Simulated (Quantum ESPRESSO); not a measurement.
System: TiO2 (Anatase), space group I4_1/amd.

Symmetry: I4_1/amd, No. 141, tetragonal system. The conventional cell has a = 3.772 Å, b = 3.772 Å, c = 9.551 Å, α = 90.00°, β = 90.00°, γ = 90.00°. Nearest to Ti lie 6 O at 1.93 to 1.98 Å. O has 3 Ti at 1.93 to 1.98 Å nearest. Farther neighbours and most contacts between anions are not listed.

```
Ti O
1.0
    -1.88615    1.88615    4.77534
     1.88615   -1.88615    4.77534
     1.88615    1.88615   -4.77534
Ti O
2 4
Direct
  0.00000 0.00000 0.00000
  0.75000 0.25000 0.50000
  0.20762 0.20762 0.00000
  0.95762 0.45762 0.50000
  0.54238 0.04238 0.50000
  0.79238 0.79238 0.00000
```

Computed with Quantum ESPRESSO 7.5: DFT PBEsol, scalar-relativistic, plane waves, GBRV ultrasoft pseudopotentials. Settings: cutoff 45 Ry, 8×8×8 k-mesh, fixed occupations, response threshold 1.00e-16, field response on, q point (0, 0, 0). The continuum model cannot tell whether a carrier traps itself on a few atoms, as holes do in many halides and oxides. Semilocal functionals usually give gaps that are too small, and light masses that are too light along with them.

Question: Predict the ε∞.

With one main axis (tetragonal system), two principal values must be equal and the third, along that axis, is free. The principal values of the ε∞ are 6.28, 6.85 and 6.85.

ε∞:

```
6.85 0.00 0.00
0.00 6.85 0.00
0.00 0.00 6.28
```

Measured cost of this study's runs, whether or not they are used above (PBEsol, TiO2, 6 atoms, cutoff 45 Ry), on shared hosts:

| program | run | k-mesh | dense mesh | hardware | runs | wall time |
| --- | --- | --- | --- | --- | --- | --- |
| Quantum ESPRESSO's pw.x | SCF | 6×6×6 | – | 4 MPI ranks of Arm Neoverse V1 | 1 | 27 s |
| Quantum ESPRESSO's pw.x | cell relaxation | 8×8×8 | – | 4 MPI ranks of Arm Neoverse V1 | 1 | 7.2 min |
| Quantum ESPRESSO's pw.x | SCF | 8×8×8 | – | 4 MPI ranks of Arm Neoverse V1 | 1 | 70 s |
| Quantum ESPRESSO's pw.x | states at fixed density | 12×12×12 | 12×12×12 | 4 MPI ranks of Arm Neoverse V1 | 1 | 54 s |
| Quantum ESPRESSO's pw.x | bands at fixed density | – | – | 4 MPI ranks of Arm Neoverse V1 | 4 | 7.7 to 57 s each |
| Quantum ESPRESSO's ph.x | phonons by linear response | 8×8×8 | – | 4 MPI ranks of Arm Neoverse V1 | 1 | 44 min |
| Quantum ESPRESSO's dynmat.x | zone-centre modes, IR and Raman | 8×8×8 | – | 1 thread of Arm Neoverse V1 | 3 | 0.46 to 0.47 s each |

Each time is that of one step. Some steps read the files of earlier runs, which need not all be listed here.

[Launcher and loader lines and one remark on files are left out of these logs.]

[Logs are printed without paths, hosts, clocks, repeated set-up lines and the standing remarks that a program may print on its own settings, such as how far it seeks lower states.]

[Hosts, paths, dates, database ids (printed as entryN), source tags and the programs' standing remarks are cut or masked in the printed files.]
